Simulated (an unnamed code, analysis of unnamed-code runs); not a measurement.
# Li3VO4 (Pmn2_1): V_O (site 2), q = 0

Aim: the structure, spin and electronic states of V_O (site 2) in Li3VO4 (Pmn2_1) with charge 0. The model is a cell of 64 host atoms with 1 O taken out.

Main program and level: unnamed code; plane-wave PAW DFT, LDA; relaxation and single points of a defect supercell.

## 1. Starting point

The cell holds 63 atoms: 24 Li, 8 V and 31 O. Cell: a = 9.480 Å, b = 9.480 Å, c = 9.480 Å, α = 98.5°, β = 111.6°, γ = 119.0°. It derives from Li3VO4 (space group Pmn2_1). Nearest the centre at fractional (0.373, 0.555, 0.318): V30 at 1.70 Å, Li5 at 1.92 Å, Li10 at 1.92 Å, Li20 at 1.94 Å, O62 at 2.76 Å, O45 at 2.81 Å, O50 at 2.81 Å, Li17 at 2.89 Å.

The host's dielectric constants go in as inputs: (3.25, 3.13, 3.33) for the electrons alone, (6.65, 6.29, 7.70) with the ions, from a response run on this crystal (DFPT, PBEsol) at that run's own cell.

The cell's shortest repeat is 9.5 Å.

## 2. Relaxing the atoms, LDA

Random displacements of about 0.08 Å break the site symmetry at the start, so that the relaxation can reach a distorted minimum if there is one. Forces are taken at the zone centre alone.

Input file q0.relax_smeared/input.yaml:

```yaml
crystal:
  lattice:
    - [-6.18849639, 5.3281041, 4.81457782]
    - [6.18849639, -5.3281041, 4.81457782]
    - [6.18849639, 5.3281041, -4.81457782]
  atoms:
    - { symbol: Li, position: [0.33902081, 0.12914488, 0.45730093] }
    - { symbol: Li, position: [0.33902081, 0.62914488, 0.95730093] }
    - { symbol: Li, position: [0.83902081, 0.12914488, 0.95730093] }
    - { symbol: Li, position: [0.83902081, 0.62914488, 0.45730093] }
    - { symbol: Li, position: [0.42184395, 0.38171988, 0.29269907] }
    - { symbol: Li, position: [0.42184395, 0.88171988, 0.79269907] }
    - { symbol: Li, position: [0.92184395, 0.38171988, 0.79269907] }
    - { symbol: Li, position: [0.92184395, 0.88171988, 0.29269907] }
    - { symbol: Li, position: [0.42184395, 0.12914488, 0.04012407] }
    - { symbol: Li, position: [0.42184395, 0.62914488, 0.54012407] }
    - { symbol: Li, position: [0.92184395, 0.12914488, 0.54012407] }
    - { symbol: Li, position: [0.92184395, 0.62914488, 0.04012407] }
    - { symbol: Li, position: [0.33902081, 0.38171988, 0.70987593] }
    - { symbol: Li, position: [0.33902081, 0.88171988, 0.20987593] }
    - { symbol: Li, position: [0.83902081, 0.38171988, 0.20987593] }
    - { symbol: Li, position: [0.83902081, 0.88171988, 0.70987593] }
    - { symbol: Li, position: [0.09032445, 0.25564519, 0.33467926] }
    - { symbol: Li, position: [0.09032445, 0.75564519, 0.83467926] }
    - { symbol: Li, position: [0.59032445, 0.25564519, 0.83467926] }
    - { symbol: Li, position: [0.59032445, 0.75564519, 0.33467926] }
    - { symbol: Li, position: [0.17096593, 0.25564519, 0.91532074] }
    - { symbol: Li, position: [0.17096593, 0.75564519, 0.41532074] }
    - { symbol: Li, position: [0.67096593, 0.25564519, 0.41532074] }
    - { symbol: Li, position: [0.67096593, 0.75564519, 0.91532074] }
    - { symbol: V, position: [0.08521513, 0.00074878, 0.08446634] }
    - { symbol: V, position: [0.08521513, 0.50074878, 0.58446634] }
    - { symbol: V, position: [0.58521513, 0.00074878, 0.58446634] }
    - { symbol: V, position: [0.58521513, 0.50074878, 0.08446634] }
    - { symbol: V, position: [0.16628244, 0.00074878, 0.66553366] }
    - { symbol: V, position: [0.16628244, 0.50074878, 0.16553366] }
    - { symbol: V, position: [0.66628244, 0.00074878, 0.16553366] }
    - { symbol: V, position: [0.66628244, 0.50074878, 0.66553366] }
    - { symbol: O, position: [0.21600808, 0.16916639, 0.27390819] }
    - { symbol: O, position: [0.21600808, 0.66916639, 0.77390819] }
    - { symbol: O, position: [0.71600808, 0.16916639, 0.77390819] }
    - { symbol: O, position: [0.71600808, 0.66916639, 0.27390819] }
    - { symbol: O, position: [0.40996994, 0.32435988, 0.08561006] }
    - { symbol: O, position: [0.40996994, 0.82435988, 0.58561006] }
    - { symbol: O, position: [0.90996994, 0.32435988, 0.58561006] }
    - { symbol: O, position: [0.90996994, 0.82435988, 0.08561006] }
    - { symbol: O, position: [0.21600808, 0.44209989, 0.54684169] }
    - { symbol: O, position: [0.21600808, 0.94209989, 0.04684169] }
    - { symbol: O, position: [0.71600808, 0.44209989, 0.04684169] }
    - { symbol: O, position: [0.71600808, 0.94209989, 0.54684169] }
    - { symbol: O, position: [0.1452582, 0.44209989, 0.97609181] }
    - { symbol: O, position: [0.1452582, 0.94209989, 0.47609181] }
    - { symbol: O, position: [0.6452582, 0.44209989, 0.47609181] }
    - { symbol: O, position: [0.6452582, 0.94209989, 0.97609181] }
    - { symbol: O, position: [0.1452582, 0.16916639, 0.70315831] }
    - { symbol: O, position: [0.1452582, 0.66916639, 0.20315831] }
    - { symbol: O, position: [0.6452582, 0.16916639, 0.20315831] }
    - { symbol: O, position: [0.6452582, 0.66916639, 0.70315831] }
    - { symbol: O, position: [0.37265741, 0.05501311, 0.81764429] }
    - { symbol: O, position: [0.37265741, 0.55501311, 0.31764429] }
    - { symbol: O, position: [0.87265741, 0.05501311, 0.31764429] }
    - { symbol: O, position: [0.87265741, 0.55501311, 0.81764429] }
    - { symbol: O, position: [0.48736882, 0.05501311, 0.43235571] }
    - { symbol: O, position: [0.48736882, 0.55501311, 0.93235571] }
    - { symbol: O, position: [0.98736882, 0.05501311, 0.93235571] }
    - { symbol: O, position: [0.98736882, 0.55501311, 0.43235571] }
    - { symbol: O, position: [0.48874982, 0.32435988, 0.66438994] }
    - { symbol: O, position: [0.48874982, 0.82435988, 0.16438994] }
    - { symbol: O, position: [0.98874982, 0.32435988, 0.16438994] }
    - { symbol: O, position: [0.98874982, 0.82435988, 0.66438994] }
  supercell: [1, 1, 1]
  defects: [{ vacancy: 53 }]
basis:
  ecutwfc: 420
  xc_grid: 2
hamiltonian:
  xc: lda
kpoints:
  mp_grid: { grid: [1, 1, 1] }
scf:
  occupations: { method: fermi_dirac, width: 0.01 }
  max_iter: 100
output:
  forces: true
  charged_corrections: { epsilon: [3.25, 3.13, 3.33], static_epsilon: [6.65, 6.29, 7.7] }
relax:
  f_tol: 0.01
  max_steps: 80
  random_displacement: { amplitude: 0.08, seed: 8 }
checkpoint:
  write: "../q0.relax_smeared.run"
  compress: false
  write_wavefunctions: true
  write_every: 100000
```

Launch:

```bash
$ dft run input.yaml --threads 4 --pin off --max-ram 7536MiB --backend cpu --events-out ev --progress --plain --runs-dir out
```

Numbers of over 12 decimals in the logs are rounded to 6 here.

The log of the run:

```text
[... repeated set-up lines and file paths are left out, and long positions are rounded to six places ...]
Engine: dft, aarch64-unknown-linux-gnu
Pseudopotentials: kind: paw
Pseudopotential: Li, paw, valence charge 3, recommended cutoff 420 eV (normal), Li.paw
Pseudopotential: V, paw, valence charge 13, recommended cutoff 420 eV (normal), V.paw
Pseudopotential: O, paw, valence charge 6, recommended cutoff 420 eV (normal), O.paw
Functional definition: SPW92
  exchange = slater_x
  correlation = pw_c
Crystal: 63 atoms, lattice volume = 635.003 Å³
Basis set: ecut = 420 eV, 12421 PW (Γ), exchange–correlation on 128×128×128 points (8 copies of the dense FFT grid, shifted against one another)
Bands: 244, of which v1, the nominal top of the filled ones, is band 181 counted from 1 (180 counted from 0)
Symmetry: 1 space group operations
k-points: 1
Non-local potential: Li, projectors of the file, l = 0: 3, l = 1: 2, l = 2: 1
Non-local potential: V, projectors of the file, l = 0: 3, l = 1: 2, l = 2: 3, l = 3: 1
Non-local potential: O, projectors of the file, l = 0: 2, l = 1: 2, l = 2: 1
PAW form: soft (Blöchl's): semilocal exchange-correlation on the pseudo side does not see the compensation charge
PAW frozen core: V, regenerated for the run's functional, and the local potential with it (the file was generated under x = pbe(κ = 0.804, μ = 0.219515), c = pbe(β = 0.066725))
PAW frozen core: O, regenerated for the run's functional, and the local potential with it (the file was generated under x = pbe(κ = 0.804, μ = 0.219515), c = pbe(β = 0.066725))
PAW one-centre angular grid: Li, 110 points (default); XC on 64 Gauss nodes
PAW one-centre angular grid: V, 590 points (default); XC on 64 Gauss nodes
PAW one-centre angular grid: O, 110 points (default); XC on 64 Gauss nodes
Initial density: superposition of atomic densities (neutral atoms: chi_scale 0, normalization atom), corrected by the library's trained network
Initial wavefunctions: pseudopotential atomic-orbital guess
Functional: x = slater, c = lda
SCF iter   1: F=—  HF=-45005.033472 eV  |F-HF|=—  |Δ(HF+E_count)|=         —  Δρ=1.83e-2  dr2=2.82e0  ethr=1.77e-3  ⟨swp⟩=5.0  Hψ=804  notcnv=0  defer=36
preconditioner: auto → Resta (q_TF=auto, 2.484 Å⁻¹)  ε∞=5.0  [insulator: Δε(μ)=1.230 eV  Ē_g=11.654 eV  σ=0.010 eV  W_gap=1.00  n_scr=162 (ndim 8)  ℏωp=23.3 eV  f_vac=0.032  D(μ)=0.00/eV (n_scr^D=0)  ε∞_Penn≈5.0]
SCF iter   2: F=—  HF=-45004.553013 eV  |F-HF|=—  |Δ(HF+E_count)|=   4.80e-1  Δρ=1.55e-2  dr2=1.66e0  ethr=7.78e-4  ⟨swp⟩=2.0  Hψ=413  notcnv=0  defer=59
SCF iter   3: F=—  HF=-45004.347476 eV  |F-HF|=—  |Δ(HF+E_count)|=   2.06e-1  Δρ=6.40e-3  dr2=4.79e-1  ethr=4.59e-4  ⟨swp⟩=2.0  Hψ=460  notcnv=0  defer=58
SCF iter   4: F=—  HF=-45004.270619 eV  |F-HF|=—  |Δ(HF+E_count)|=   7.69e-2  Δρ=3.04e-3  dr2=1.11e-1  ethr=1.32e-4  ⟨swp⟩=12.0  Hψ=293  notcnv=0  defer=58
SCF iter   5: F=—  HF=-45004.247953 eV  |F-HF|=—  |Δ(HF+E_count)|=   2.27e-2  Δρ=2.41e-3  dr2=5.92e-2  ethr=3.07e-5  ⟨swp⟩=3.0  Hψ=459  notcnv=0  defer=59
SCF iter   6: F=—  HF=-45004.238349 eV  |F-HF|=—  |Δ(HF+E_count)|=   9.60e-3  Δρ=6.09e-4  dr2=3.51e-3  ethr=1.64e-5  ⟨swp⟩=2.0  Hψ=283  notcnv=0  defer=59
SCF iter   7: F=—  HF=-45004.237818 eV  |F-HF|=—  |Δ(HF+E_count)|=   5.31e-4  Δρ=6.38e-4  dr2=3.36e-3  ethr=9.70e-7  ⟨swp⟩=2.0  Hψ=338  notcnv=0  defer=59
SCF iter   8: F=—  HF=-45004.237355 eV  |F-HF|=—  |Δ(HF+E_count)|=   4.63e-4  Δρ=1.96e-4  dr2=3.23e-4  ethr=9.28e-7  ⟨swp⟩=2.0  Hψ=334  notcnv=0  defer=59
SCF iter   9: F=—  HF=-45004.238381 eV  |F-HF|=—  |Δ(HF+E_count)|=   1.03e-3  Δρ=1.02e-4  dr2=8.37e-5  ethr=8.91e-8  ⟨swp⟩=2.0  Hψ=287  notcnv=0  defer=59
SCF iter  10: F=—  HF=-45004.238379 eV  |F-HF|=—  |Δ(HF+E_count)|=   2.39e-6  Δρ=8.69e-5  dr2=5.77e-5  ethr=2.31e-8  ⟨swp⟩=2.0  Hψ=334  notcnv=0  defer=59
SCF iter  11: F=—  HF=-45004.238373 eV  |F-HF|=—  |Δ(HF+E_count)|=   6.17e-6  Δρ=3.33e-5  dr2=8.55e-6  ethr=1.59e-8  ⟨swp⟩=2.0  Hψ=279  notcnv=0  defer=59
SCF iter  12: F=-45004.238371 eV  HF=-45004.238372 eV  |F-HF|=1.24e-6  |Δ(HF+E_count)|=   7.59e-7  Δρ=1.60e-5  dr2=2.09e-6  ethr=6.91e-10  ⟨swp⟩=3.0  Hψ=602  notcnv=0
SCF 1 converged in 12 iterations: F = -45004.238371 eV  dr2 = 2.09e-6
  greatest PAW one-centre occupation: 1.000 electrons in one spin orbital (limit 2), on the Li atom at site 14 (counted from 0), in its partial waves of l = 0
relax step   1: F+E_penalty+E_count = -45004.23837064 eV  Δ(F+E_penalty+E_count) = +0.000e0 eV  max|allowed force component| = 4.958e0 eV/Å  Δτ_max = 0.0000 Å  (12 SCF iters, dr2 threshold 2.50e-6 eV, accepted)
[... the SCF cycles and remarks between the steps are left out from here to the last step ...]
relax step   2: F+E_penalty+E_count = -45006.63889691 eV  Δ(F+E_penalty+E_count) = -2.401e0 eV  max|allowed force component| = 2.171e0 eV/Å  Δτ_max = 0.1172 Å  (8 SCF iters, dr2 threshold 1.00e-4 eV, accepted)
relax step   3: F+E_penalty+E_count = -45007.48327349 eV  Δ(F+E_penalty+E_count) = -8.444e-1 eV  max|allowed force component| = 1.278e-1 eV/Å  Δτ_max = 0.2000 Å  (8 SCF iters, dr2 threshold 1.00e-4 eV, accepted)
relax step   4: F+E_penalty+E_count = -45007.50767575 eV  Δ(F+E_penalty+E_count) = -2.440e-2 eV  max|allowed force component| = 1.316e-1 eV/Å  Δτ_max = 0.1739 Å  (10 SCF iters, dr2 threshold 1.02e-6 eV, accepted)
relax step   5: F+E_penalty+E_count = -45007.52098706 eV  Δ(F+E_penalty+E_count) = -1.331e-2 eV  max|allowed force component| = 4.494e-2 eV/Å  Δτ_max = 0.0580 Å  (8 SCF iters, dr2 threshold 1.08e-6 eV, accepted)
relax step   6: F+E_penalty+E_count = -45007.52135007 eV  Δ(F+E_penalty+E_count) = -3.630e-4 eV  max|allowed force component| = 2.940e-3 eV/Å  Δτ_max = 0.0069 Å  (7 SCF iters, dr2 threshold 2.36e-7 eV, accepted)
iter 1 solved again at ethr=3.24e-11 eV; its pass at ethr=3.10e-3 eV (dr2=1.17e-7 eV) is discarded
SCF iter   1: F=—  HF=-45007.521350 eV  |F-HF|=—  |Δ(HF+E_count)|=         —  Δρ=4.51e-6  dr2=1.17e-7  ethr=3.24e-11  ⟨swp⟩=1.0  Hψ=673  notcnv=0  defer=47
SCF iter   2: F=-45007.521350 eV  HF=-45007.521350 eV  |F-HF|=5.87e-8  |Δ(HF+E_count)|=   2.62e-9  Δρ=3.40e-6  dr2=9.19e-8  ethr=2.76e-11  ⟨swp⟩=2.0  Hψ=620  notcnv=0
SCF 7 converged in 2 iterations: F = -45007.521350 eV  dr2 = 9.19e-8
relax step   7: F+E_penalty+E_count = -45007.52135006 eV  Δ(F+E_penalty+E_count) = +7.407e-9 eV  max|allowed force component| = 2.944e-3 eV/Å  Δτ_max = 0.0000 Å  (2 SCF iters, accepted)
NSCF: frozen V_eff on 1 k-points
the band table was solved once a step of the walk had ended and its energy, with any forces and stress, was formed, with the checks that follow a solve (906 applications of the Hamiltonian). They found nothing against the state; [...]
SCF converged after 2 iterations
Free energy (F): -45007.521350 eV
Harris-Foulkes:  -45007.521350 eV  (|F-HF|=5.87e-8)
Internal energy: -45007.521350 eV  (E = F + TS)
E sigma→0 (E₀):  -45007.521350 eV
Fermi energy:    6.710685 eV
--- Per-component energies (eV) ---
  E_band       = -4814.813065
  E_kinetic    = 8663.921670
  E_local      = -28366.751395  (includes V_loc(G=0)·N_el)
  E_nonlocal   = 397.780583
  E_hartree    = 11014.259961
  E_xc         = -3551.289810
  E_vxc        = -4560.324483  (∫ρ·V_xc dr)
  E_paw        = -13483.304649  (= ΣΔE_a)
  E_vpaw       = -2978.034930  (= ΣTr[D̂ρ^β])
  E_aug_tail   = 0.079199  (compensation charges beyond the density's cutoff)
  E_ewald      = -19687.990673
  E_core_change = 5.773764  (= ΣΔE_core)
  E_smearing   = -0.000000  (= −TS)
  E_closure    = -0.000000  (closes the sum)
  Σ components = -45007.521350   (vs F -45007.521350, Δ=0.00e0)
--- Forces (eV/Å), atoms counted from 1 ---
  atom   1  Li    -0.00125747     0.00020099    -0.00054491
  atom   2  Li    -0.00095243    -0.00016743     0.00062577
  [... 2 atoms left out ...]
  atom   5  Li    -0.00076103    -0.00116077    -0.00140610
  [... 4 atoms left out ...]
  atom  10  Li     0.00205807    -0.00093346    -0.00001476
  [... 6 atoms left out ...]
  atom  17  Li    -0.00023599    -0.00262141    -0.00071888
  [... 2 atoms left out ...]
  atom  20  Li    -0.00004242    -0.00080081    -0.00122176
  [... 9 atoms left out ...]
  atom  30  V     -0.00037378    -0.00049324    -0.00062190
  [... 2 atoms left out ...]
  atom  33  O     -0.00007856     0.00057356     0.00044789
  [... 11 atoms left out ...]
  atom  45  O     -0.00013937    -0.00074162    -0.00075291
  [... 4 atoms left out ...]
  atom  50  O     -0.00088492    -0.00154529    -0.00152304
  [... 10 atoms left out ...]
  atom  61  O     -0.00001593     0.00185609    -0.00219838
  atom  62  O      0.00057343     0.00119579     0.00057480
  [... 1 atom left out ...]
  max |Σ_I F_I| component: 3.16e-5 eV/Å
--- Band table (eV) ---
  k-point 0: bands = ["-59.2601", "-59.2534", "-59.2530", "-59.2496", [... 236 left out ...] "13.6792", "13.9622", "14.0632", "14.1524"]
--- Relaxed structure (7 steps of the walk, 7 accepted, 0 SCFs on fresh bases) ---
  F+E_penalty+E_count = -45007.52135006 eV   max|allowed force component| = 2.944e-3 eV/Å
  atoms:
    - { symbol: Li, position: [0.338343, 0.126621, 0.457752] }
    - { symbol: Li, position: [0.341407, 0.628571, 0.957190] }
    [... 2 atoms left out ...]
    - { symbol: Li, position: [0.417137, 0.368522, 0.286150] }
    [... 4 atoms left out ...]
    - { symbol: Li, position: [0.417116, 0.629567, 0.547162] }
    [... 6 atoms left out ...]
    - { symbol: Li, position: [0.091164, 0.253412, 0.336352] }
    [... 2 atoms left out ...]
    - { symbol: Li, position: [0.603600, 0.770686, 0.331529] }
    [... 9 atoms left out ...]
    - { symbol: V, position: [0.142891, 0.493905, 0.147636] }
    [... 2 atoms left out ...]
    - { symbol: O, position: [0.215471, 0.165942, 0.273614] }
    [... 11 atoms left out ...]
    - { symbol: O, position: [0.152681, 0.441506, 0.973945] }
    [... 4 atoms left out ...]
    - { symbol: O, position: [0.152710, 0.677400, 0.209849] }
    [... 10 atoms left out ...]
    - { symbol: O, position: [0.488794, 0.825847, 0.161563] }
    - { symbol: O, position: [0.990054, 0.320028, 0.168643] }
    [... 1 atom left out ...]
```

Run time: 29 s. Hardware: 4 threads of Arm Neoverse V1, shared host; peak memory 0.79 GiB; 1.7 min of CPU time.

Step by step:

| step | energy less that of the first step (eV) | largest force component (eV/Å) |
| --- | --- | --- |
| 1 | 0.0000 | 4.9582 |
| 2 | -2.4005 | 2.1709 |
| 3 | -3.2449 | 0.1278 |
| 4 | -3.2693 | 0.1316 |
| 5 | -3.2826 | 0.0449 |
| 6 | -3.2830 | 0.0029 |
| 7 | -3.2830 | 0.0029 |

The atoms that moved most (Å, from the sites as typed, ahead of the random displacement, the mean shift of all atoms taken out):

| atom | dx | dy | dz | length |
| --- | --- | --- | --- | --- |
| V30 | 0.000 | -0.189 | -0.055 | 0.197 |
| Li20 | 0.000 | -0.032 | 0.156 | 0.160 |
| Li5 | -0.084 | 0.005 | -0.050 | 0.098 |
| Li10 | 0.084 | 0.004 | -0.050 | 0.098 |
| O50 | 0.055 | 0.026 | 0.048 | 0.077 |
| O45 | -0.054 | 0.025 | 0.048 | 0.077 |
| O62 | 0.000 | 0.047 | -0.030 | 0.056 |
| O61 | 0.000 | -0.029 | 0.026 | 0.039 |

The largest force component ends at 0.0029 eV/Å, within the tolerance of 0.01 eV/Å. The energy fell by 3.28 eV, counted from the randomly displaced start.

The atoms nearest to the centre after the run:

| atom | distance (Å) |
| --- | --- |
| V30 | 1.896 |
| Li10 | 1.998 |
| Li5 | 2.013 |
| Li20 | 2.089 |
| O62 | 2.755 |
| O50 | 2.804 |
| O45 | 2.813 |
| Li17 | 2.905 |

[end of part 1 of 2]

[Logs are printed without paths, hosts, clocks, repeated set-up lines and the standing remarks that a program may print on its own settings, such as how far it seeks lower states.]

[Hosts, paths, dates, database ids (printed as entryN), source tags and the programs' standing remarks are cut or masked in the printed files.]

[A defect's name tells the site on which it was built; relaxed atoms can leave that site.]

[For some hosts the program warned that the k-mesh of the response run may be too coarse for force constants and the static dielectric constant; such warnings are not shown here.]
